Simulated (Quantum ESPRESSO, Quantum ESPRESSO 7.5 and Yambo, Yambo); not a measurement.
## How the form of the self-energy moves the gap of ZnSe (Stilleite)

Wanted: the gap of ZnSe (Stilleite) under several approximations, with cost.

Calculated with Quantum ESPRESSO 7.5 and Yambo 5.3.0; PBE and many-body steps on it, plane waves.

**Experimental background.**

- Gap 2.695 ± 0.003 eV: excitonic gap from free-exciton PL, not corrected for exciton binding; photoluminescence; 300 K; bulk crystal (Bridgman-grown crystal, polished and etched) (“Alloy Disordering Effects on the Thermal Conductivity and Energy Gap Temperature Dependence of Cd1−xZnxSe Ternary Crystals Grown by the Bridgman Method”, 2023, pmc:10253836).

## (1) Set-up

It takes space group F-43m (No. 216, cubic). The conventional cell has a = 5.668 Å, b = 5.668 Å, c = 5.668 Å, α = 90.00°, β = 90.00°, γ = 90.00°. Zn has 4 Se at 2.45 Å nearest. Se has 4 Zn at 2.45 Å nearest. Farther neighbours and most contacts between anions are not listed.

Coordinates:

```cif
data_structure
_symmetry_space_group_name_H-M 'F-43m'
_symmetry_Int_Tables_number 216
_cell_length_a 5.6676
_cell_length_b 5.6676
_cell_length_c 5.6676
_cell_angle_alpha 90.000
_cell_angle_beta 90.000
_cell_angle_gamma 90.000
_cell_volume 182.05
loop_
_atom_site_label
_atom_site_type_symbol
_atom_site_symmetry_multiplicity
_atom_site_Wyckoff_symbol
_atom_site_fract_x
_atom_site_fract_y
_atom_site_fract_z
_atom_site_occupancy
Zn1 Zn 4 a 0.00000 0.00000 0.00000 1
Se1 Se 4 d 0.25000 0.25000 0.75000 1
```

The cell and positions come from the Crystallography Open Database and are kept as given unless a step says otherwise.

## (2) Empty states on the mesh, 4×4×4 mesh, 559 bands

This step: Quantum ESPRESSO 7.5; DFT, PBE, plane waves, norm-conserving pseudopotentials.

The sums over transitions need many empty states on a uniform mesh; this step solves for them.

File pw.in:

```
&control
  calculation = 'nscf'
  prefix = 'x'
  outdir = 'o'
  pseudo_dir = 'pseudo'
/
&system
  ibrav = 0
  nat = 2
  ntyp = 2
  ecutwfc = 104.0
  nbnd = 559
  force_symmorphic = .true.
/
&electrons
  conv_thr = 1e-9
  electron_maxstep = 80
  diago_full_acc = .true.
  diago_thr_init = 5e-6
/
ATOMIC_SPECIES
  Zn 65.38 Zn.upf
  Se 78.971 Se.upf
CELL_PARAMETERS angstrom
  -0.0000000000 2.8338000000 2.8338000000
  2.8338000000 -0.0000000000 2.8338000000
  2.8338000000 2.8338000000 0.0000000000
ATOMIC_POSITIONS crystal
  Zn 0.0000000000 0.0000000000 0.0000000000
  Se 0.2500000000 0.2500000000 0.2500000000
K_POINTS automatic
  4 4 4 0 0 0
```

Run with:

```
$ OMP_NUM_THREADS=1 mpirun -n 8 pw.x -nk 4 -in pw.in > pw.out
```

Output:

```text
Program PWSCF v.7.5 starts

     This program is part of the open-source Quantum ESPRESSO suite
     for quantum simulation of materials; please cite
         "P. Giannozzi et al., J. Phys.:Condens. Matter 21 395502 (2009);
         "P. Giannozzi et al., J. Phys.:Condens. Matter 29 465901 (2017);
         "P. Giannozzi et al., J. Chem. Phys. 152 154105 (2020);
     in publications or presentations arising from this work. More details at

     Atomic positions and unit cell read from directory:
     o/x.save/

     Message from routine setup:
[...]
66.8190  66.8190  66.8650  68.6406  68.6406  68.7404  68.8674  68.8674
     [... 58 further rows ...]
   294.0106 294.0106 294.4647 294.6414 294.6414 295.0329 295.2882 295.2882
   295.9680 295.9680 296.3142 297.4017 297.4017 297.8626 298.2245

          k = 0.3536 0.0000 0.0000 (  5457 PWs)   bands (ev):

     [... further k-points ...]

     highest occupied, lowest unoccupied level (ev):     8.7791   10.0703

     XML data file, pseudopotentials, collected wavefunctions

=------------------------------------------------------------------------------=
   JOB DONE.
=------------------------------------------------------------------------------=
```

Run time: 77 s. Hardware: 8 MPI ranks of Arm Neoverse V1, shared host; peak memory 1.8 GiB; 10 min of CPU time.

Numbers from this step:

| Property | Result |
| --- | --- |
| gap | 1.291 eV |
| k of the valence top | 0, 0, 0 |
| k of the conduction bottom | 0, 0, 0 |
| least direct gap | 1.291 eV |
| k points computed | 8 |
| lowest point of the top converged band, above the valence top | 289.4454 eV |

On this mesh the gap is 1.291 eV.

The density comes from a self-consistent run that is not shown.

## (3) Conversion and set-up

This step: Yambo 5.3.0; conversion and set-up on PBE, plane waves, norm-conserving pseudopotentials.

The states are converted to the many-body program's format and the q mesh is built.

Run with:

```
$ (cd o/x.save; p2y > p2y.log; mv SAVE ../..); yambo > setup.log
```

Output:

```text
 Yambo, version 5.3.0

 [02] CORE Variables Setup
 =========================

  [02.01] Unit cells
  ==================

  Cell kind             :  FCC
  Atoms in the cell     :  Zn  Se
  number of Zn atoms    :  1
  number of Se atoms    :  1

  List of atomic masses
  Mass of Zn    :  65.38000
  Mass of Se    :  78.97100

  List of atomic coordinates    : [cc]
  Zn1       :  0.000000  0.000000  0.000000  order 1
  Se1       :  2.677553  2.677553  2.677553  order 2

  Alat factors          :  5.355106  5.355106  5.355106 [a.u.]
  Direct lattice volume :  307.1384 [a.u.]
[...]
==========================================

 IBZ Q-points                                      :   8
 BZ  Q-points                                      :   64

 K/Q-points units:
 rlu = crystal or reduced units; cc = cartesian coordinates; iku = interal k-units

 Q [1]          [rlu]:  0.000000  0.000000  0.000000
 Q [2]          [rlu]:  0.33641E-17  0.33641E-17  0.25000
 Q [3]          [rlu]: -0.67283E-17 -0.67283E-17 -0.50000
[...]
Q [7]          [rlu]:  0.12061E-16 -0.50000     -0.50000
 Q [8]          [rlu]:  0.250000 -0.500000 -0.250000

  [03.01] X indexes
  =================

   [03.01.01] Sigma indexes
   ========================

 [06] Game Over & Game summary
```

## (4) G0W0, Godby-Needs plasmon pole

G0W0 replaces the xc potential by the self-energy, built once from these orbitals. Only a window of levels is corrected, while the sums run over the empty bands that the input names.

This step: G0W0 on PBE, plane waves, norm-conserving pseudopotentials.

File gw2.in:

```
HF_and_locXC
gw0
dyson
ppa
em1d
rim_cut
RandQpts= 1000000
RandGvec= 1 RL
EXXRLvcs= 104 Ry
VXCRLvcs= 416 Ry
Chimod= "HARTREE"
% BndsRnXp
 1 | 241 |
%
NGsBlkXp= 17 Ry
% LongDrXp
 1 | 1 | 1 |
%
% GbndRnge
 1 | 241 |
%
DysSolver= "n"
ExtendOut
PPAPntXp= 27.21138 eV
% QPkrange
 1 | 1 | 21 | 24 |
%
```

Run with:

```
$ OMP_NUM_THREADS=1 mpirun -n 8 yambo -F gw2.in -J gw2 -C gw2 > gw2.log
```

Output:

```text
 Yambo, version 5.3.0

 [02] CORE Variables Setup
 =========================

  [... cell, symmetries and grids as in the set-up ...]

  [02.05] Energies & Occupations
  ==============================

  [X] === General ===
  [X] Electronic Temperature                        :  0.000000  0.000000 [eV K]
  [X] Bosonic    Temperature                        :  0.000000  0.000000 [eV K]
  [X] Finite Temperature mode                       : no
  [X] El. density                                   :  0.96675E+24 [cm-3]
  [X] Fermi Level                                   :  8.779089 [eV]

  [X] === Gaps and Widths ===
  [X] Conduction Band Min                           :  1.291205 [eV]
  [X] Valence Band Max                              :  0.000000 [eV]
  [X] Filled Bands                                  :  22
  [X] Empty Bands                                   :    23   559
  [X] Direct Gap                                    :  1.291205 [eV]
  [X] Direct Gap localized at k                     :  1
  [X] Indirect Gap                                  :  1.291205 [eV]
  [X] Indirect Gap between kpts                     :  1  1
  [X] Last valence band width                       :  2.657666 [eV]
  [X] 1st conduction band width                     :  4.197883 [eV]

 [03] Transferred momenta grid and indexing
 ==========================================

 IBZ Q-points                                      :   8
 BZ  Q-points                                      :   64

 K/Q-points units:
 rlu = crystal or reduced units; cc = cartesian coordinates; iku = interal k-units

 Q [1]          [rlu]:  0.000000  0.000000  0.000000
 Q [2]          [rlu]:  0.33641E-17  0.33641E-17  0.25000
 Q [3]          [rlu]: -0.67283E-17 -0.67283E-17 -0.50000
 Q [4]          [rlu]: -0.60307E-17  0.25000      0.25000
 Q [5]          [rlu]: -0.10514E-16  0.25000      0.50000
 Q [6]          [rlu]: -0.67283E-17  0.25000     -0.25000
 Q [7]          [rlu]:  0.12061E-16 -0.50000     -0.50000
 Q [8]          [rlu]:  0.250000 -0.500000 -0.250000

 [04] Coloumb potential Random Integration (RIM)
 ===============================================

  [04.01] RIM initialization
  ==========================

  * Diagonal components only detected *

  8 x (sBL volume)        :  0.100952 [a.u.]
  sBZ random points       :  1000000
  Points outside the sBZ  :   7968281
  RL volume               :  0.807617 [a.u.]
  Integrated volume       :  0.810832 [a.u.]

  [04.02] RIM integrals
  =====================

  Gamma point sphere radius             :  0.084461 [a.u.]
  Points outside the sphere             :   800476
  [Int_sBZ(q=0) 1/q^2]*(Vol_sBZ)^(-1/3) =:  7.776341
                                 should be <:  7.795600

  Summary of Coulomb integrals for non-metallic bands |Q|[au] RIM/Bare

  Q [1] 0.100000E-4 0.997530 * Q [2] 0.254029 1.068455
  Q [4] 0.293327 1.068048 * Q [6] 0.414827 1.030576
  Q [5] 0.486428 1.023062 * Q [3] 0.508057 1.020719
  Q [7] 0.586654 1.016898 * Q [8] 0.655899 1.013831

 [WARNING] [Xp] User bands 1-241 break level degeneracy

 [05] Dipoles
 ============

  [05.01] Setup: observables and procedures
  =========================================

 [06] Dynamic Dielectric Matrix (PPA)
 ====================================

 [SLK-Inversion]  Pools        :  2
 [SLK-Inversion]  BLACS grid   :  2  2

 [WR./gw2//ndb.pp]---------------------------------------------------------------
  Brillouin Zone Q/K grids (IBZ/BZ)                :    8   64    8   64
  RL vectors                                       :   6615 [WF]
  Coulomb cutoff potential                         : none
  Electronic Temperature                           :  0.000000 [K]
  Bosonic    Temperature                           :  0.000000 [K]
  PPA    diel. fun.  energies                      : Perdew, Burke & Ernzerhof(X)+Perdew, Burke & Ernzerhof(C)
  wavefunctions                                    : Perdew, Burke & Ernzerhof(X)+Perdew, Burke & Ernzerhof(C)
  Global Gauge                                     : length
  X matrix size                                    :   387
  X band range                                     :    1  241
  X e/h energy range                               : -1.000000 -1.000000 [eV]
  X Time ordering                                  : R
  X Hxc Kernel                                     : HARTREE
  X Drude frequency                                :  0.000000  0.000000
  X poles                                          :  100.0000 [o/o]
  RL vectors in the sum                            :   6615
  [r,Vnl] included                                 : yes
  Field direction                                  :  0.577350E-5  0.577350E-5  0.577350E-5
  BZ energy Double Grid                            : no
  BZ energy DbGd points                            : 0
  BZ Q point size factor                           : -1.000000
  X Optical Averaged directions                    : none

 [07] Local Exchange-Correlation + Non-Local Fock
 ================================================

 [VXC] Plane waves :   44039
 [EXS] Plane waves :   5601

 QP @ state[ 1 ] K range:  1  1
 QP @ state[ 1 ] b range:  21  24

 [xc] Functional : Perdew, Burke & Ernzerhof(X)+Perdew, Burke & Ernzerhof(C)
 [xc] LIBXC used to calculate xc functional
  PP Number of Atomic Species                      :  2
  NLCC RL compoments                               :   44039
  PP Number of Atomic Species                      :  2
  NLCC RL compoments                               :   44039

 [xc] E_xc :  -44.07142 [Ha]
      E_xc :  -88.14284 [Ry]

  Local XC kind (lXC) : Perdew, Burke & Ernzerhof(X)+Perdew, Burke & Ernzerhof(C)
  Non-Local XC kind (nlXC) : Hartree-Fock

  Corrections @ K [1] :  [eV]
 <21|nlXC|21> = -19.77204 -0.41030E-17 <21|lXC|21> = -17.09314  0.000000
 <22|nlXC|22> = -19.77192  0.11510E-16 <22|lXC|22> = -17.09314  0.23602E-16
 <23|nlXC|23> = -8.904226  0.17650E-17 <23|lXC|23> = -12.79076  0.94408E-16
 <24|nlXC|24> = -6.297340  0.64940E-18 <24|lXC|24> = -11.02908 -0.94408E-16

 [08] Dyson equation: Newton solver
 ==================================

  [08.01] G0W0 (W PPA)
  ====================

  [  GW  ] Bands range     :    1  241
  [GW/PPA] G damping       :  0.100000 [eV]

  QP @ state[ 1 ] K range:  1  1
  QP @ state[ 1 ] b range:  21  24

   Sc/G bands                                       :    1  241
   Sc/G damping                                     :  0.100000 ev
   Sc bands terminator                              : no
   Sx RL components                                 :   5601

   QP @ state[ 1 ] K range                          :  1  1
   QP @ state[ 1 ] b range                          :  21  24
   GF energies kind                                 : Perdew, Burke & Ernzerhof(X)+Perdew, Burke & Ernzerhof(C)
   GF WF`s kind                                     : Perdew, Burke & Ernzerhof(X)+Perdew, Burke & Ernzerhof(C)
   Xs energies kind                                 : Perdew, Burke & Ernzerhof(X)+Perdew, Burke & Ernzerhof(C)
   Xs WF`s kind                                     : Perdew, Burke & Ernzerhof(X)+Perdew, Burke & Ernzerhof(C)

 [11] Game Over & Game summary
```

Numbers from this step:

- G0W0 gap on the points computed: 2.039 eV
- starting gap on the mesh: 1.291 eV
- k of the valence top: 0, 0, 0
- k of the conduction bottom: 0, 0, 0
- least direct G0W0 gap on the computed points: 2.039 eV
- Z at the valence top: 0.7958
- Z at the conduction bottom: 0.8127

The gap on the mesh goes from 1.29 eV to 2.04 eV, a correction of +0.75 eV.

(Part 1 of 2 ends here.)

[Paths, hosts, dates, memory and timing lines, banners, echoed tables and standing remarks are left out of the program output.]

[Logs are printed without paths, hosts, clocks, repeated set-up lines and the standing remarks that a program may print on its own settings, such as how far it seeks lower states.]

[Runs of the session that timed out or met a known fault of the program may be left out.]

[Hosts, paths, dates, database ids (printed as entryN), source tags and the programs' standing remarks are cut or masked in the printed files.]
